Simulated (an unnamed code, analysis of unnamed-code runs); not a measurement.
# Migration in CdP2 (Pna2_1): H_i hop between interstitial places, charge +1

How high is the barrier when H changes place in CdP2 (Pna2_1)? The case: H_i hop between interstitial places, charge +1, in a cell of 72 host atoms with 1 H put in.

Calculated with the unnamed code; plane-wave PAW DFT, PBEsol; nudged elastic band between two relaxed defect structures at fixed charge in a uniform background.

**1. The structure**

The cell holds 73 atoms: 24 Cd, 48 P and 1 H. Its edges and angles: a = 11.234 Å, b = 11.234 Å, c = 15.470 Å, α = 90.0°, β = 90.0°, γ = 122.7°. It derives from CdP2 (space group Pna2_1). Nearest the centre at fractional (0.974, 0.224, 0.340): Cd30 at 1.60 Å, P19 at 1.92 Å, H73 at 2.04 Å, P46 at 2.73 Å, Cd3 at 2.76 Å, P10 at 3.25 Å, P13 at 3.36 Å, P36 at 3.44 Å. The cell carries charge +1.

The cell's shortest repeat is 10.8 Å.

**2. Relaxation of the start point, charge +1**

The ends come first: from an unrelaxed start the top is counted from too high an energy, and the barrier comes out too low. Small random displacements break the symmetry of the ideal sites, so that the defect can distort if it gains by it. The charge of +1 is set by the electron count, and a uniform background keeps the cell neutral.

qp1.start/input.yaml

```yaml
crystal:
  lattice:
    - [9.85872905, 5.38505584, 0.0]
    - [-9.85872905, 5.38505584, 0.0]
    - [0.0, 0.0, 15.46973576]
  atoms:
    - { symbol: Cd, position: [0.37345677, 0.02584606, 0.08246477] }
    - { symbol: Cd, position: [0.87345677, 0.52584606, 0.08246477] }
    - { symbol: Cd, position: [0.12654323, 0.47415394, 0.24913144] }
    - { symbol: Cd, position: [0.62654323, 0.97415394, 0.24913144] }
    - { symbol: Cd, position: [0.47415394, 0.62654323, 0.08246477] }
    - { symbol: Cd, position: [0.97415394, 0.12654323, 0.08246477] }
    - { symbol: Cd, position: [0.02584606, 0.87345677, 0.24913144] }
    - { symbol: Cd, position: [0.52584606, 0.37345677, 0.24913144] }
    - { symbol: P, position: [0.36766131, 0.86131821, 0.19911451] }
    - { symbol: P, position: [0.86766131, 0.36131821, 0.19911451] }
    - { symbol: P, position: [0.13233869, 0.63868179, 0.03244785] }
    - { symbol: P, position: [0.63233869, 0.13868179, 0.03244785] }
    - { symbol: P, position: [0.13868179, 0.13233869, 0.19911451] }
    - { symbol: P, position: [0.63868179, 0.63233869, 0.19911451] }
    - { symbol: P, position: [0.36131821, 0.36766131, 0.03244785] }
    - { symbol: P, position: [0.86131821, 0.86766131, 0.03244785] }
    - { symbol: P, position: [0.34095011, 0.21968677, 0.13418772] }
    - { symbol: P, position: [0.84095011, 0.71968677, 0.13418772] }
    - { symbol: P, position: [0.15904989, 0.28031323, 0.30085438] }
    - { symbol: P, position: [0.65904989, 0.78031323, 0.30085438] }
    - { symbol: P, position: [0.28031323, 0.65904989, 0.13418772] }
    - { symbol: P, position: [0.78031323, 0.15904989, 0.13418772] }
    - { symbol: P, position: [0.21968677, 0.84095011, 0.30085438] }
    - { symbol: P, position: [0.71968677, 0.34095011, 0.30085438] }
    - { symbol: Cd, position: [0.37345677, 0.02584606, 0.4157981] }
    - { symbol: Cd, position: [0.87345677, 0.52584606, 0.4157981] }
    - { symbol: Cd, position: [0.12654323, 0.47415394, 0.58246477] }
    - { symbol: Cd, position: [0.62654323, 0.97415394, 0.58246477] }
    - { symbol: Cd, position: [0.47415394, 0.62654323, 0.4157981] }
    - { symbol: Cd, position: [0.97415394, 0.12654323, 0.4157981] }
    - { symbol: Cd, position: [0.02584606, 0.87345677, 0.58246477] }
    - { symbol: Cd, position: [0.52584606, 0.37345677, 0.58246477] }
    - { symbol: P, position: [0.36766131, 0.86131821, 0.53244785] }
    - { symbol: P, position: [0.86766131, 0.36131821, 0.53244785] }
    - { symbol: P, position: [0.13233869, 0.63868179, 0.36578118] }
    - { symbol: P, position: [0.63233869, 0.13868179, 0.36578118] }
    - { symbol: P, position: [0.13868179, 0.13233869, 0.53244785] }
    - { symbol: P, position: [0.63868179, 0.63233869, 0.53244785] }
    - { symbol: P, position: [0.36131821, 0.36766131, 0.36578118] }
    - { symbol: P, position: [0.86131821, 0.86766131, 0.36578118] }
    - { symbol: P, position: [0.34095011, 0.21968677, 0.46752105] }
    - { symbol: P, position: [0.84095011, 0.71968677, 0.46752105] }
    - { symbol: P, position: [0.15904989, 0.28031323, 0.63418772] }
    - { symbol: P, position: [0.65904989, 0.78031323, 0.63418772] }
    - { symbol: P, position: [0.28031323, 0.65904989, 0.46752105] }
    - { symbol: P, position: [0.78031323, 0.15904989, 0.46752105] }
    - { symbol: P, position: [0.21968677, 0.84095011, 0.63418772] }
    - { symbol: P, position: [0.71968677, 0.34095011, 0.63418772] }
    - { symbol: Cd, position: [0.37345677, 0.02584606, 0.74913144] }
    - { symbol: Cd, position: [0.87345677, 0.52584606, 0.74913144] }
    - { symbol: Cd, position: [0.12654323, 0.47415394, 0.9157981] }
    - { symbol: Cd, position: [0.62654323, 0.97415394, 0.9157981] }
    - { symbol: Cd, position: [0.47415394, 0.62654323, 0.74913144] }
    - { symbol: Cd, position: [0.97415394, 0.12654323, 0.74913144] }
    - { symbol: Cd, position: [0.02584606, 0.87345677, 0.9157981] }
    - { symbol: Cd, position: [0.52584606, 0.37345677, 0.9157981] }
    - { symbol: P, position: [0.36766131, 0.86131821, 0.86578118] }
    - { symbol: P, position: [0.86766131, 0.36131821, 0.86578118] }
    - { symbol: P, position: [0.13233869, 0.63868179, 0.69911451] }
    - { symbol: P, position: [0.63233869, 0.13868179, 0.69911451] }
    - { symbol: P, position: [0.13868179, 0.13233869, 0.86578118] }
    - { symbol: P, position: [0.63868179, 0.63233869, 0.86578118] }
    - { symbol: P, position: [0.36131821, 0.36766131, 0.69911451] }
    - { symbol: P, position: [0.86131821, 0.86766131, 0.69911451] }
    - { symbol: P, position: [0.34095011, 0.21968677, 0.80085438] }
    - { symbol: P, position: [0.84095011, 0.71968677, 0.80085438] }
    - { symbol: P, position: [0.15904989, 0.28031323, 0.96752105] }
    - { symbol: P, position: [0.65904989, 0.78031323, 0.96752105] }
    - { symbol: P, position: [0.28031323, 0.65904989, 0.80085438] }
    - { symbol: P, position: [0.78031323, 0.15904989, 0.80085438] }
    - { symbol: P, position: [0.21968677, 0.84095011, 0.96752105] }
    - { symbol: P, position: [0.71968677, 0.34095011, 0.96752105] }
    - { symbol: H, position: [0.891448, 0.056643, 0.256753] }
total_charge: 1
basis:
  ecutwfc: 420
  xc_grid: 2
hamiltonian:
  xc: pbesol
kpoints:
  mp_grid: { grid: [1, 1, 1], shift: [0.25, 0.25, 0.25] }
scf:
  occupations: { method: fixed }
  max_iter: 120
output:
  forces: true
relax:
  f_tol: 0.02
  max_steps: 70
  random_displacement: { amplitude: 0.03, seed: 921 }
```

Command:

```console
$ dft run input.yaml --threads 32 --pin off --max-ram 84787MiB --backend cuda --events-out ev --progress --plain --runs-dir out --max-vram 78GiB
```

Log:

```text
[... repeated set-up lines and file paths are left out, and long positions are rounded to six places ...]
[...]
Engine: dft, aarch64-unknown-linux-gnu
[...]
Pseudopotential: Cd, paw, valence charge 20, recommended cutoff 420 eV (normal), Cd.paw
Pseudopotential: P, paw, valence charge 5, recommended cutoff 420 eV (normal), P.paw
Pseudopotential: H, paw, valence charge 1, recommended cutoff 420 eV (normal), H.paw
Functional definition: PBEsol
[...]
Crystal: 73 atoms, lattice volume = 1642.571 Å³
Basis set: ecut = 420 eV, 32099 PW (Γ), exchange–correlation on 160×160×216 points (8 copies of the dense FFT grid, shifted against one another)
Bands: 433, of which v1, the nominal top of the filled ones, is band 360 counted from 1 (359 counted from 0)
[...]
k-points: 1
[...]
SCF 1 converged in 8 iterations: F = -231969.561836 eV  dr2 = 3.16e-6
[...]
relax step   1: F+E_penalty+E_count = -231969.56183641 eV  Δ(F+E_penalty+E_count) = +0.000e0 eV  max|allowed force component| = 7.374e-1 eV/Å  Δτ_max = 0.0000 Å  (8 SCF iters, dr2 threshold 1.00e-5 eV [...]
[... the SCF cycles and remarks between the steps are left out from here to the last step ...]
relax step   8: F+E_penalty+E_count = -231970.61449158 eV  Δ(F+E_penalty+E_count) = -9.393e-2 eV  max|allowed force component| = 3.681e-1 eV/Å  Δτ_max = 0.1953 Å  (5 SCF iters, dr2 threshold 3.19e-5 e [...]
relax step  11: F+E_penalty+E_count = -231971.20518835 eV  Δ(F+E_penalty+E_count) = -2.516e-1 eV  max|allowed force component| = 6.114e-1 eV/Å  Δτ_max = 0.1955 Å  (4 SCF iters, dr2 threshold 1.00e-4 e [...]
[...]
relax step  17: F+E_penalty+E_count = -231971.70963003 eV  Δ(F+E_penalty+E_count) = -9.059e-3 eV  max|allowed force component| = 9.556e-2 eV/Å  Δτ_max = 0.0742 Å  (5 SCF iters, dr2 threshold 7.31e-6 e [...]
[...]
SCF 19 converged in 5 iterations: F = -231971.710780 eV  dr2 = 5.20e-8
[...]
```

Wall time 15 s (1 × NVIDIA GB200 with 32 threads of Arm Neoverse V2, shared host); peak memory 1.5 GiB; 51 s of CPU time.

The steps of the relaxation:

| step | energy less that of the first step (eV) | largest force component (eV/Å) |
| --- | --- | --- |
| 1 | 0.0000 | 0.7374 |
| 2 | -0.4660 | 0.4004 |
| 3 | -0.6403 | 0.4165 |
| 4 | -0.7578 | 0.2997 |
| 5 | -0.8354 | 0.2051 |
| 6 | -0.8935 | 0.1833 |
| 7 | -0.9587 | 0.1998 |
| 8 | -1.0527 | 0.3681 |
| 9 | -1.1954 | 0.4492 |
| 10 | -1.3918 | 0.6135 |
| 11 | -1.6434 | 0.6114 |
| 12 | -1.8442 | 0.4755 |
| 13 | -1.9851 | 0.4867 |
| 14 | -2.0793 | 0.3339 |
| 15 | -2.1280 | 0.1887 |
| 16 | -2.1387 | 0.1512 |
| 17 | -2.1478 | 0.0956 |
| 18 | -2.1487 | 0.0338 |
| 19 | -2.1489 | 0.0042 |

The atoms that moved most (Å, from the sites as typed, ahead of the random displacement, the mean shift of all atoms taken out):

| atom | dx | dy | dz | length |
| --- | --- | --- | --- | --- |
| H73 | 0.654 | -0.662 | 2.246 | 2.431 |
| Cd30 | -0.345 | 0.513 | 0.076 | 0.623 |
| P40 | 0.157 | -0.195 | -0.101 | 0.270 |
| P19 | 0.014 | 0.124 | -0.081 | 0.149 |
| Cd7 | 0.035 | 0.081 | -0.113 | 0.143 |
| P20 | -0.011 | -0.102 | -0.057 | 0.118 |
| P42 | 0.023 | -0.071 | 0.042 | 0.086 |
| Cd3 | -0.027 | 0.038 | -0.070 | 0.084 |

Neighbours of H73 at the end:

| atom | distance (Å) |
| --- | --- |
| P40 | 1.444 |
| Cd30 | 2.199 |
| P20 | 2.726 |
| P42 | 2.857 |
| P46 | 3.040 |
| P37 | 3.266 |
| Cd7 | 3.560 |
| Cd4 | 3.638 |

Among the atoms that came to bonding distance: P40–H73 1.44 Å (from 2.59).

Numbers from this step:

- free energy: -231971.7108 eV
- r.m.s. move of the farther half of the atoms: 0.02138 Å
- largest move from the ideal geometry of this structure, a common shift of the far atoms taken out: 2.460 Å

The relaxation gained 2.149 eV and ended with a largest force component of 0.0042 eV/Å.

**3. Relaxation of the end point, charge +1**

The end point is relaxed in the same cell and settings, so that the two energies compare. Atoms more than 3.2 Å from the middle of the hop start where the first relaxation left them, the nearer ones on or close to their ideal places, with small random displacements.

qp1.end/input.yaml

```yaml
crystal:
  lattice:
    - [9.85872905, 5.38505584, 0.0]
    - [-9.85872905, 5.38505584, 0.0]
    - [0.0, 0.0, 15.46973576]
  atoms:
    - { symbol: Cd, position: [0.37442198, 0.02677012, 0.08143462] }
    - { symbol: Cd, position: [0.8750572, 0.52716933, 0.08189421] }
    - { symbol: Cd, position: [0.12654323, 0.47415394, 0.24913144] }
    - { symbol: Cd, position: [0.62811408, 0.97402148, 0.24778988] }
[... 5 atom lines left out ...]
    - { symbol: P, position: [0.87010044, 0.36170768, 0.19822898] }
[... 2 atom lines left out ...]
    - { symbol: P, position: [0.13764758, 0.13433208, 0.19788318] }
[... 5 atom lines left out ...]
    - { symbol: P, position: [0.15904989, 0.28031323, 0.30085438] }
[... 2 atom lines left out ...]
    - { symbol: P, position: [0.78043797, 0.15917925, 0.13366543] }
[... 1 atom line left out ...]
    - { symbol: P, position: [0.72274934, 0.34130382, 0.30032124] }
[... 5 atom lines left out ...]
    - { symbol: Cd, position: [0.97415394, 0.12654323, 0.4157981] }
[... 5 atom lines left out ...]
    - { symbol: P, position: [0.63336805, 0.13837518, 0.36453724] }
[... 3 atom lines left out ...]
    - { symbol: P, position: [0.85135974, 0.84089398, 0.36113621] }
[... 5 atom lines left out ...]
    - { symbol: P, position: [0.78031323, 0.15904989, 0.46752105] }
[... 26 atom lines left out ...]
    - { symbol: H, position: [1.0566, 0.3914, 0.4234] }
total_charge: 1
basis:
  ecutwfc: 420
  xc_grid: 2
hamiltonian:
  xc: pbesol
kpoints:
  mp_grid: { grid: [1, 1, 1], shift: [0.25, 0.25, 0.25] }
scf:
  occupations: { method: fixed }
  max_iter: 120
output:
  forces: true
relax:
  f_tol: 0.02
  max_steps: 70
  random_displacement: { amplitude: 0.01, seed: 921 }
```

Log:

```text
[...]
Crystal: 73 atoms, lattice volume = 1642.571 Å³
Basis set: ecut = 420 eV, 32099 PW (Γ), exchange–correlation on 160×160×216 points (8 copies of the dense FFT grid, shifted against one another)
Bands: 433, of which v1, the nominal top of the filled ones, is band 360 counted from 1 (359 counted from 0)
[...]
k-points: 1
[...]
SCF 1 converged in 8 iterations: F = -231969.568367 eV  dr2 = 5.01e-6
[...]
relax step   1: F+E_penalty+E_count = -231969.56836657 eV  Δ(F+E_penalty+E_count) = +0.000e0 eV  max|allowed force component| = 1.130e0 eV/Å  Δτ_max = 0.0000 Å  (8 SCF iters, dr2 threshold 1.00e-5 eV, [...]
[...]
relax step   8: F+E_penalty+E_count = -231970.58835718 eV  Δ(F+E_penalty+E_count) = -9.375e-2 eV  max|allowed force component| = 3.347e-1 eV/Å  Δτ_max = 0.1974 Å  (5 SCF iters, dr2 threshold 2.15e-5 e [...]
[...]
relax step  20: F+E_penalty+E_count = -231971.71082602 eV  Δ(F+E_penalty+E_count) = -1.040e-4 eV  max|allowed force component| = 4.654e-3 eV/Å  Δτ_max = 0.0040 Å  (4 SCF iters, accepted)
[...]
```

It took 13 s on 1 × NVIDIA GB200 with 32 threads; peak memory 1.5 GiB.

Relaxation path:

| step | energy less that of the first step (eV) | largest force component (eV/Å) |
| --- | --- | --- |
| 1 | 0.0000 | 1.1295 |
| 2 | -0.3474 | 0.3166 |
| 3 | -0.5296 | 0.4288 |
| 4 | -0.6677 | 0.4193 |
| 5 | -0.7784 | 0.2996 |
| 6 | -0.8563 | 0.2090 |
| 7 | -0.9262 | 0.2103 |
| 8 | -1.0200 | 0.3347 |
| 9 | -1.1586 | 0.4434 |
| 10 | -1.3421 | 0.5879 |
| 11 | -1.5988 | 0.6388 |
| 12 | -1.8125 | 0.4817 |
| 13 | -1.9619 | 0.3564 |
| 14 | -2.0447 | 0.5699 |
| 15 | -2.0601 | 0.9958 |
| 16 | -2.1270 | 0.4395 |
| 17 | -2.1106 | 0.2040 |
| 18 | -2.1418 | 0.0310 |
| 19 | -2.1424 | 0.0237 |
| 20 | -2.1425 | 0.0047 |

Relaxation step 17 was tried and not accepted.

The atoms that moved most (Å, from the sites as typed, ahead of the random displacement):

| atom | dx | dy | dz | length |
| --- | --- | --- | --- | --- |
| H73 | -0.644 | -0.672 | 2.251 | 2.435 |
| Cd27 | 0.353 | 0.515 | 0.043 | 0.626 |
| P40 | -0.160 | 0.220 | 0.028 | 0.273 |
| P34 | -0.134 | -0.198 | -0.126 | 0.270 |
| P45 | 0.004 | 0.146 | -0.094 | 0.173 |
| P42 | -0.040 | 0.100 | -0.100 | 0.147 |
| Cd26 | -0.062 | 0.079 | -0.106 | 0.146 |
| Cd29 | 0.043 | 0.088 | -0.099 | 0.140 |

Neighbours of H73 at the end:

| atom | distance (Å) |
| --- | --- |
| P34 | 1.444 |
| Cd27 | 2.204 |
| P46 | 2.726 |
| P48 | 2.854 |
| P43 | 3.034 |
| P59 | 3.269 |
| Cd26 | 3.565 |
| Cd30 | 3.637 |

Among the atoms that came to bonding distance: H73–P34 1.44 Å (from 2.61).

This step gave:

```
free energy                                                                                       : -231971.7108 eV
r.m.s. move of the farther half of the atoms                                                      : 0.02870 Å
largest move from the ideal geometry of this structure, a common shift of the far atoms taken out : 2.467 Å
```

The relaxation gained 2.142 eV and ended with a largest force component of 0.0046 eV/Å. The end lies within 1 meV of the start.

(Part 1 of 2 ends here.)

[Logs are printed without paths, hosts, clocks, repeated set-up lines and the standing remarks that a program may print on its own settings, such as how far it seeks lower states.]

[Hosts, paths, dates, database ids (printed as entryN), source tags and the programs' standing remarks are cut or masked in the printed files.]
